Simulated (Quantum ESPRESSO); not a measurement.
# MgS: deformation potentials from strained cells

What does a small strain do to the gap and valleys of MgS? The cell was relaxed beforehand at this level; its volume lies 0.9 % under that of the starting entry.

Calculated with Quantum ESPRESSO 7.5; DFT PBEsol, scalar-relativistic, plane waves, GBRV ultrasoft pseudopotentials.

### Step 1. Starting point

The structure is cubic, space group F-43m (No. 216). The conventional cell has a = 5.648 Å, b = 5.648 Å, c = 5.648 Å, α = 90.00°, β = 90.00°, γ = 90.00°. Nearest to Mg lie 4 S at 2.45 Å. Nearest to S lie 4 Mg at 2.45 Å. Farther neighbours and most contacts between anions are not listed.

### Step 2. Ground state

The self-consistent density of the unstrained cell, on which its band runs build.

scf.in

```
&control
   calculation = 'scf'
   prefix = 'x'
   outdir = './tmp'
   pseudo_dir = './pseudo'
   tprnfor = .true.
   tstress = .true.
/
&system
   ibrav = 0
   nat = 2
   ntyp = 2
   ecutwfc = 45.0
   ecutrho = 270.0
   occupations = 'fixed'
   nbnd = 10
/
&electrons
   conv_thr = 1.0d-12
   mixing_beta = 0.7
   electron_maxstep = 100
/
ATOMIC_SPECIES
 Mg     24.3050  Mg.upf
 S      32.0600  S.upf
CELL_PARAMETERS angstrom
     0.000000000    2.824188178    2.824188178
     2.824188178    0.000000000    2.824188178
     2.824188178    2.824188178    0.000000000
ATOMIC_POSITIONS crystal
 Mg     0.000000000   0.000000000   0.000000000
 S      0.750000000   0.750000000   0.750000000
K_POINTS automatic
 6 6 6 0 0 0
```

On the command line:

```
$ OMP_NUM_THREADS=1 mpirun -n 4 pw.x -nk 4 -in scf.in > scf.out
```

Log:

```text
Program PWSCF v.7.5

     This program is part of the open-source Quantum ESPRESSO suite
     for quantum simulation of materials; please cite
         "P. Giannozzi et al., J. Phys.:Condens. Matter 21 395502 (2009);
         "P. Giannozzi et al., J. Phys.:Condens. Matter 29 465901 (2017);
         "P. Giannozzi et al., J. Chem. Phys. 152 154105 (2020);
     in publications or presentations arising from this work. More details at

     Message from routine setup:
[...]
Total force =     0.000000     Total SCF correction =     0.000000

     Computing stress (Cartesian axis) and pressure

          total   stress  (Ry/bohr**3)                   (kbar)     P=        0.02
   0.00000017   0.00000000  -0.00000000            0.02        0.00       -0.00
  -0.00000000   0.00000017   0.00000000           -0.00        0.02        0.00
   0.00000000   0.00000000   0.00000017            0.00        0.00        0.02

     Writing all to output data dir ./tmp/x.save/ :
     XML data file, charge density, pseudopotentials, collected wavefunctions

   JOB DONE.
[key lines of the parts left out:]
!    total energy              =    -149.33469883 Ry
convergence has been achieved in  11 iterations
```

Elapsed: 3.2 s, on 4 MPI ranks of Arm Neoverse V2, shared host; peak memory 0.08 GiB.

Numbers from this step:

- free energy: -2031.8021 eV
- energy per atom: -1015.9010 eV
- volume per atom: 22.53 Å³
- pressure: 0.002 GPa
- gap on the ground-state mesh: 3.329 eV

At this level the gap is 3.33 eV on the k-mesh of the self-consistent run, which can miss the band edges.

### Step 3. Effective masses

Central differences along 13 directions give the curvature at each extremum. Two step lengths are used, which the caption names.

bands.in

```
&control
  verbosity = 'high'
   calculation = 'bands'
   prefix = 'x'
   outdir = './tmp'
   pseudo_dir = './pseudo'
/
&system
  nbnd = 16
   ibrav = 0
   nat = 2
   ntyp = 2
   ecutwfc = 45.0
   ecutrho = 270.0
   occupations = 'fixed'
/
&electrons
  diago_full_acc = .true.
  diago_thr_init = 1.0d-9
   conv_thr = 1.0d-12
   mixing_beta = 0.7
   electron_maxstep = 100
/
ATOMIC_SPECIES
 Mg     24.3050  Mg.upf
 S      32.0600  S.upf
CELL_PARAMETERS angstrom
     0.000000000    2.824188178    2.824188178
     2.824188178    0.000000000    2.824188178
     2.824188178    2.824188178    0.000000000
ATOMIC_POSITIONS crystal
 Mg     0.000000000   0.000000000   0.000000000
 S      0.750000000   0.750000000   0.750000000
K_POINTS crystal
 159
   0.000000000  0.000000000  0.000000000 1
   0.000000000  0.003595868  0.003595868 1
   0.003595868  0.000000000  0.003595868 1
   0.003595868  0.003595868  0.000000000 1
   0.002542663  0.002542663  0.005085325 1
  -0.002542663  0.002542663  0.000000000 1
   0.002542663  0.005085325  0.002542663 1
  -0.002542663  0.000000000  0.002542663 1
      [... 151 more points cut here ...]
```

On the command line:

```
$ OMP_NUM_THREADS=1 mpirun -n 4 pw.x -nk 4 -in bands.in > bands.out
```

Log:

```text
[banner, memory and clock lines left out]
Program PWSCF v.7.5

     Atomic positions and unit cell read from directory:
     ./tmp/x.save/

     Message from routine setup:
     using ibrav=0 with symmetry is DISCOURAGED, use correct ibrav instead

     G-vector sticks info

     bravais-lattice index     =            0
     lattice parameter (alat)  =       7.5476  a.u.
     unit-cell volume          =     304.0237 (a.u.)^3
     number of atoms/cell      =            2
     number of atomic types    =            2
     number of electrons       =        16.00
[...]
k = 0.0051-0.0000 0.0000 (  1471 PWs)   bands (ev):

   -70.4134 -37.3775 -37.3775 -37.3775  -8.2873   3.0034   3.0040   3.0040
[...]
k =-0.0000 0.0051 0.0000 (  1471 PWs)   bands (ev):

[...]
k = 0.0000-0.0000 0.0051 (  1471 PWs)   bands (ev):

[...]
[... levels at further points cut ...]
          k = 0.0110-0.0110-0.0110 (  1471 PWs)   bands (ev):

   -70.4134 -37.3775 -37.3775 -37.3775  -8.2859   2.9904   3.0033   3.0033
     6.3465  10.8618  10.8693  10.8693  13.7149  13.7149  16.6156  16.8074

     XML data file, pseudopotentials, collected wavefunctions
```

Run time: 15 s. Hardware: 4 MPI ranks; peak memory 0.08 GiB.

This step gave:

```yaml
gap: 3.329 eV
least_direct_gap_at_the_extrema: 3.329 eV
```

Principal masses from central differences at 0.008 and 0.03 1/Å; none where several bands meet, where no mass tensor could be fitted or where the gap at the point is too small for a parabola; 0.04 and 0.08 1/Å away from Γ, extrapolated to zero step, since the plane-wave count jumps with k. Band extrema:

```csv
band,point,k1,k2,k3,valleys in the zone,degeneracy,E - E_VBM (eV),direct gap there (eV),m1 (m_e),m2 (m_e),m3 (m_e),DOS mass of one valley (m_e),conductivity mass (m_e),non-parabolicity (1/eV)
conduction,Γ,0,0,0,1,1,3.329,3.329,0.25,0.25,0.25,0.25,0.25,-
conduction,X,0,0.5,0.5,3,1,3.704,4.758,0.381,0.381,0.6,0.443,0.434,-
valence,Γ,0,0,0,1,3,0,3.329,-,-,-,-,-,-
```

The refined gap is 3.329 eV, within a few meV of the value on the ground-state mesh. The valence top is threefold here, which spin–orbit coupling would split.

### Step 4. Ground state of the strained cell: uniform, +1 %

Uniform scaling of the cell gives the volume potentials and the stiffness against it.

The cell differs from the one that the last finished run ended in (a 3.994 → 4.034 Å, b 3.994 → 4.034 Å, c 3.994 → 4.034 Å).

scf.in: that of step 2 with these lines changed.

```diff
@@ -18,3 +18,3 @@
 &electrons
-   conv_thr = 1.0d-12
+   conv_thr = 1.0d-10
    mixing_beta = 0.7
@@ -26,5 +26,5 @@
 CELL_PARAMETERS angstrom
-     0.000000000    2.824188178    2.824188178
-     2.824188178    0.000000000    2.824188178
-     2.824188178    2.824188178    0.000000000
+     0.000000000    2.852430060    2.852430060
+     2.852430060    0.000000000    2.852430060
+     2.852430060    2.852430060    0.000000000
 ATOMIC_POSITIONS crystal
```

On the command line:

```
$ OMP_NUM_THREADS=1 mpirun -n 4 pw.x -nk 4 -in scf.in > scf.out
```

Log:

```text
[banner, memory and clock lines left out]
Program PWSCF v.7.5

     Message from routine setup:
     using ibrav=0 with symmetry is DISCOURAGED, use correct ibrav instead

     G-vector sticks info

     bravais-lattice index     =            0
     lattice parameter (alat)  =       7.6231  a.u.
     unit-cell volume          =     313.2360 (a.u.)^3
     number of atoms/cell      =            2
     number of atomic types    =            2
     number of electrons       =        16.00
[...]
atom    2 type  2   force =    -0.00000000    0.00000000    0.00000000

     Total force =     0.000000     Total SCF correction =     0.000000

     Computing stress (Cartesian axis) and pressure

          total   stress  (Ry/bohr**3)                   (kbar)     P=      -16.21
  -0.00011019  -0.00000000  -0.00000000          -16.21       -0.00       -0.00
  -0.00000000  -0.00011019  -0.00000000           -0.00      -16.21       -0.00
  -0.00000000  -0.00000000  -0.00011019           -0.00       -0.00      -16.21

     XML data file, charge density, pseudopotentials, collected wavefunctions
[key lines of the parts left out:]
!    total energy              =    -149.33420857 Ry
convergence has been achieved in   8 iterations
```

Elapsed: 2.7 s, on 4 MPI ranks; peak memory 0.37 GiB.

The run ends at a pressure of -1.62 GPa.

### Step 5. Strained cell: uniform, +1 %

The levels at the band extrema in this cell.

bands.in

```
&control
  verbosity = 'high'
   calculation = 'bands'
   prefix = 'x'
   outdir = './tmp'
   pseudo_dir = './pseudo'
/
&system
  nbnd = 16
   ibrav = 0
   nat = 2
   ntyp = 2
   ecutwfc = 45.0
   ecutrho = 270.0
   occupations = 'fixed'
/
&electrons
  diago_full_acc = .true.
  diago_thr_init = 1.0d-9
   conv_thr = 1.0d-10
   mixing_beta = 0.7
   electron_maxstep = 100
/
ATOMIC_SPECIES
 Mg     24.3050  Mg.upf
 S      32.0600  S.upf
CELL_PARAMETERS angstrom
     0.000000000    2.852430060    2.852430060
     2.852430060    0.000000000    2.852430060
     2.852430060    2.852430060    0.000000000
ATOMIC_POSITIONS crystal
 Mg     0.000000000   0.000000000   0.000000000
 S      0.750000000   0.750000000   0.750000000
K_POINTS crystal
 5
   0.000000000  0.000000000  0.000000000 1
   0.000000000  0.500000000  0.500000000 1
   0.500000000  0.000000000  0.500000000 1
   0.500000000  0.500000000  0.000000000 1
   0.000000000  0.000000000  0.000000000 1
```

On the command line:

```
$ OMP_NUM_THREADS=1 mpirun -n 4 pw.x -nk 4 -in bands.in > bands.out
```

Log:

```text
[banner, memory and clock lines left out]
Program PWSCF v.7.5

     Atomic positions and unit cell read from directory:
     ./tmp/x.save/

     Message from routine setup:
     using ibrav=0 with symmetry is DISCOURAGED, use correct ibrav instead

     G-vector sticks info

     bravais-lattice index     =            0
     lattice parameter (alat)  =       7.6231  a.u.
     unit-cell volume          =     313.2360 (a.u.)^3
     number of atoms/cell      =            2
     number of atomic types    =            2
     number of electrons       =        16.00
[...]
k = 0.7071 0.0000 0.0000 (  1588 PWs)   bands (ev):

   -70.7465 -37.7110 -37.7096 -37.7096  -7.5553  -0.0223   1.7450   1.7450
[...]
k = 0.0000 0.7071 0.0000 (  1588 PWs)   bands (ev):

[...]
k = 0.0000 0.0000 0.7071 (  1588 PWs)   bands (ev):

[...]
[... levels at further points cut ...]
          k = 0.0000 0.0000 0.0000 (  1639 PWs)   bands (ev):

   -70.7466 -37.7088 -37.7088 -37.7088  -8.4305   2.7631   2.7631   2.7631
     5.9484  10.5509  10.5509  10.5509  13.4242  13.4242  16.1384  16.3965

     XML data file, pseudopotentials, collected wavefunctions
```

The job ended after 1.5 s (4 MPI ranks; peak memory 0.37 GiB; 5.6 s of CPU time).

From the highest filled level of the list; bands 1 to 8 are filled. Levels at the listed points:

| k1 | k2 | k3 | band 6 (eV) | band 7 (eV) | band 8 (eV) | band 9 (eV) | band 10 (eV) | band 11 (eV) |
| --- | --- | --- | --- | --- | --- | --- | --- | --- |
| 0 | 0 | 0 | 0 | 0 | 0 | 3.185 | 7.788 | 7.788 |
| 0 | 0.5 | 0.5 | -2.785 | -1.018 | -1.018 | 3.729 | 5.504 | 10.81 |
| 0.5 | 0 | 0.5 | -2.785 | -1.018 | -1.018 | 3.729 | 5.504 | 10.81 |
| 0.5 | 0.5 | 0 | -2.785 | -1.018 | -1.018 | 3.729 | 5.504 | 10.81 |
| 0 | 0 | 0 | 0 | 0 | 0 | 3.185 | 7.788 | 7.788 |

### Step 6. Ground state of the strained cell: uniform, -1 %

The opposite sign, so that central differences cancel the even orders.

The cell differs from the one that the last finished run ended in (a 4.034 → 3.954 Å, b 4.034 → 3.954 Å, c 4.034 → 3.954 Å).

scf.in: that of step 4 with these lines changed.

```diff
@@ -26,5 +26,5 @@
 CELL_PARAMETERS angstrom
-     0.000000000    2.852430060    2.852430060
-     2.852430060    0.000000000    2.852430060
-     2.852430060    2.852430060    0.000000000
+     0.000000000    2.795946296    2.795946296
+     2.795946296    0.000000000    2.795946296
+     2.795946296    2.795946296    0.000000000
 ATOMIC_POSITIONS crystal
```

On the command line:

```
$ OMP_NUM_THREADS=1 mpirun -n 4 pw.x -nk 4 -in scf.in > scf.out
```

Log:

```text
[banner, memory and clock lines left out]
Program PWSCF v.7.5

     Message from routine setup:
     using ibrav=0 with symmetry is DISCOURAGED, use correct ibrav instead

     G-vector sticks info

     bravais-lattice index     =            0
     lattice parameter (alat)  =       7.4721  a.u.
     unit-cell volume          =     294.9939 (a.u.)^3
     number of atoms/cell      =            2
     number of atomic types    =            2
     number of electrons       =        16.00
[...]
atom    2 type  2   force =     0.00000000    0.00000000    0.00000000

     Total force =     0.000000     Total SCF correction =     0.000000

     Computing stress (Cartesian axis) and pressure

          total   stress  (Ry/bohr**3)                   (kbar)     P=       18.62
   0.00012658  -0.00000000  -0.00000000           18.62       -0.00       -0.00
  -0.00000000   0.00012658  -0.00000000           -0.00       18.62       -0.00
  -0.00000000  -0.00000000   0.00012658           -0.00       -0.00       18.62

     XML data file, charge density, pseudopotentials, collected wavefunctions
[key lines of the parts left out:]
!    total energy              =    -149.33411059 Ry
convergence has been achieved in   8 iterations
```

Wall time 2.3 s (4 MPI ranks); peak memory 0.37 GiB; 8.8 s of CPU time.

The run ends at a pressure of 1.86 GPa.

### Step 7. Strained cell: uniform, -1 %

bands.in: that of step 5 with these lines changed.

```diff
@@ -27,5 +27,5 @@
 CELL_PARAMETERS angstrom
-     0.000000000    2.852430060    2.852430060
-     2.852430060    0.000000000    2.852430060
-     2.852430060    2.852430060    0.000000000
+     0.000000000    2.795946296    2.795946296
+     2.795946296    0.000000000    2.795946296
+     2.795946296    2.795946296    0.000000000
 ATOMIC_POSITIONS crystal
```

On the command line:

```
$ OMP_NUM_THREADS=1 mpirun -n 4 pw.x -nk 4 -in bands.in > bands.out
```

Log:

```text
[banner, memory and clock lines left out]
Program PWSCF v.7.5

     Atomic positions and unit cell read from directory:
     ./tmp/x.save/

     Message from routine setup:
     using ibrav=0 with symmetry is DISCOURAGED, use correct ibrav instead

     G-vector sticks info

     bravais-lattice index     =            0
     lattice parameter (alat)  =       7.4721  a.u.
     unit-cell volume          =     294.9939 (a.u.)^3
     number of atoms/cell      =            2
     number of atomic types    =            2
     number of electrons       =        16.00
[...]
k = 0.7071 0.0000 0.0000 (  1524 PWs)   bands (ev):

   -70.0717 -37.0415 -37.0395 -37.0395  -7.1399   0.2988   2.1667   2.1667
[...]
k = 0.0000 0.7071 0.0000 (  1524 PWs)   bands (ev):

[...]
k = 0.0000 0.0000 0.7071 (  1524 PWs)   bands (ev):

[...]
[... levels at further points cut ...]
          k = 0.0000 0.0000 0.0000 (  1459 PWs)   bands (ev):

   -70.0719 -37.0382 -37.0382 -37.0382  -8.1392   3.2560   3.2560   3.2560
     6.7330  11.1914  11.1914  11.1914  14.0381  14.0381  17.1162  17.2258

     XML data file, pseudopotentials, collected wavefunctions
```

Elapsed: 1.3 s, on 4 MPI ranks; peak memory 0.37 GiB; 4.8 s of CPU time.

From the highest filled level of the list; bands 1 to 8 are filled. Levels at the listed points:

```csv
k1,k2,k3,band 6 (eV),band 7 (eV),band 8 (eV),band 9 (eV),band 10 (eV),band 11 (eV)
0,0,0,0,0,0,3.477,7.935,7.935
0,0.5,0.5,-2.957,-1.089,-1.089,3.677,5.577,11.38
0.5,0,0.5,-2.957,-1.089,-1.089,3.677,5.577,11.38
0.5,0.5,0,-2.957,-1.089,-1.089,3.677,5.577,11.38
0,0,0,0,0,0,3.477,7.935,7.935
```

### Step 8. Ground state of the strained cell: along z, +1 %

A stretch along z lowers the symmetry: it can split degenerate edges and shift valleys on the z axis against those on x and y.

The cell differs from the one that the last finished run ended in (a 3.954 → 4.014 Å, b 3.954 → 4.014 Å, c 3.954 → 3.994 Å, γ 60.0 → 59.7°).

scf.in: that of step 6 with these lines changed.

```diff
@@ -26,5 +26,5 @@
 CELL_PARAMETERS angstrom
-     0.000000000    2.795946296    2.795946296
-     2.795946296    0.000000000    2.795946296
-     2.795946296    2.795946296    0.000000000
+     0.000000000    2.824188178    2.852430060
+     2.824188178    0.000000000    2.852430060
+     2.824188178    2.824188178    0.000000000
 ATOMIC_POSITIONS crystal
```

On the command line:

```
$ OMP_NUM_THREADS=1 mpirun -n 4 pw.x -nk 4 -in scf.in > scf.out
```

Log:

```text
[banner, memory and clock lines left out]
Program PWSCF v.7.5

     Message from routine setup:
     using ibrav=0 with symmetry is DISCOURAGED, use correct ibrav instead

     G-vector sticks info

     bravais-lattice index     =            0
     lattice parameter (alat)  =       7.5854  a.u.
     unit-cell volume          =     307.0640 (a.u.)^3
     number of atoms/cell      =            2
     number of atomic types    =            2
     number of electrons       =        16.00
[...]
atom    2 type  2   force =     0.00000000   -0.00000000    0.00000000

     Total force =     0.000000     Total SCF correction =     0.000000

     Computing stress (Cartesian axis) and pressure

          total   stress  (Ry/bohr**3)                   (kbar)     P=       -5.61
  -0.00003349  -0.00000000  -0.00000000           -4.93       -0.00       -0.00
   0.00000000  -0.00003349   0.00000000            0.00       -4.93        0.00
   0.00000000   0.00000000  -0.00004752            0.00        0.00       -6.99

     XML data file, charge density, pseudopotentials, collected wavefunctions
[key lines of the parts left out:]
!    total energy              =    -149.33463745 Ry
convergence has been achieved in   8 iterations
```

Elapsed: 3.7 s, on 4 MPI ranks; peak memory 0.37 GiB; 14 s of CPU time.

The run ends at a pressure of -0.56 GPa.

### Step 9. Strained cell: along z, +1 %

bands.in: that of step 7 with these lines changed.

```diff
@@ -27,5 +27,5 @@
 CELL_PARAMETERS angstrom
-     0.000000000    2.795946296    2.795946296
-     2.795946296    0.000000000    2.795946296
-     2.795946296    2.795946296    0.000000000
+     0.000000000    2.824188178    2.852430060
+     2.824188178    0.000000000    2.852430060
+     2.824188178    2.824188178    0.000000000
 ATOMIC_POSITIONS crystal
```

On the command line:

```
$ OMP_NUM_THREADS=1 mpirun -n 4 pw.x -nk 4 -in bands.in > bands.out
```

Log:

```text
[banner, memory and clock lines left out]
Program PWSCF v.7.5

     Atomic positions and unit cell read from directory:
     ./tmp/x.save/

     Message from routine setup:
     using ibrav=0 with symmetry is DISCOURAGED, use correct ibrav instead

     G-vector sticks info

     bravais-lattice index     =            0
     lattice parameter (alat)  =       7.5854  a.u.
     unit-cell volume          =     307.0640 (a.u.)^3
     number of atoms/cell      =            2
     number of atomic types    =            2
     number of electrons       =        16.00
[...]
k = 0.7107 0.0000 0.0000 (  1588 PWs)   bands (ev):

   -70.5251 -37.4920 -37.4904 -37.4885  -7.4149   0.0975   1.8638   1.8684
[...]
k = 0.0000 0.7107 0.0000 (  1588 PWs)   bands (ev):

[...]
k = 0.0000 0.0000 0.7036 (  1572 PWs)   bands (ev):

[...]
[... levels at further points cut ...]
          k = 0.0000 0.0000 0.0000 (  1511 PWs)   bands (ev):

   -70.5252 -37.4893 -37.4893 -37.4875  -8.3353   2.9055   2.9320   2.9320
     6.2031  10.7544  10.7638  10.7638  13.5409  13.7074  16.4595  16.5059

     XML data file, pseudopotentials, collected wavefunctions
```

Wall time 1.5 s (4 MPI ranks); peak memory 0.37 GiB; 5.7 s of CPU time.

From the highest filled level of the list; bands 1 to 8 are filled. Levels at the listed points:

| k1 | k2 | k3 | band 6 (eV) | band 7 (eV) | band 8 (eV) | band 9 (eV) | band 10 (eV) | band 11 (eV) |
| --- | --- | --- | --- | --- | --- | --- | --- | --- |
| 0 | 0 | 0 | -0.0265 | 0 | 0 | 3.271 | 7.822 | 7.832 |
| 0 | 0.5 | 0.5 | -2.834 | -1.068 | -1.064 | 3.697 | 5.497 | 11.02 |
| 0.5 | 0 | 0.5 | -2.834 | -1.068 | -1.064 | 3.697 | 5.497 | 11.02 |
| 0.5 | 0.5 | 0 | -2.881 | -1.019 | -1.019 | 3.719 | 5.569 | 10.91 |
| 0 | 0 | 0 | -0.0265 | 0 | 0 | 3.271 | 7.822 | 7.832 |

[end of part 1 of 2]

[Launcher and loader lines and one remark on files are left out of these logs.]

[Logs are printed without paths, hosts, clocks, repeated set-up lines and the standing remarks that a program may print on its own settings, such as how far it seeks lower states.]

[Hosts, paths, dates, database ids (printed as entryN), source tags and the programs' standing remarks are cut or masked in the printed files.]
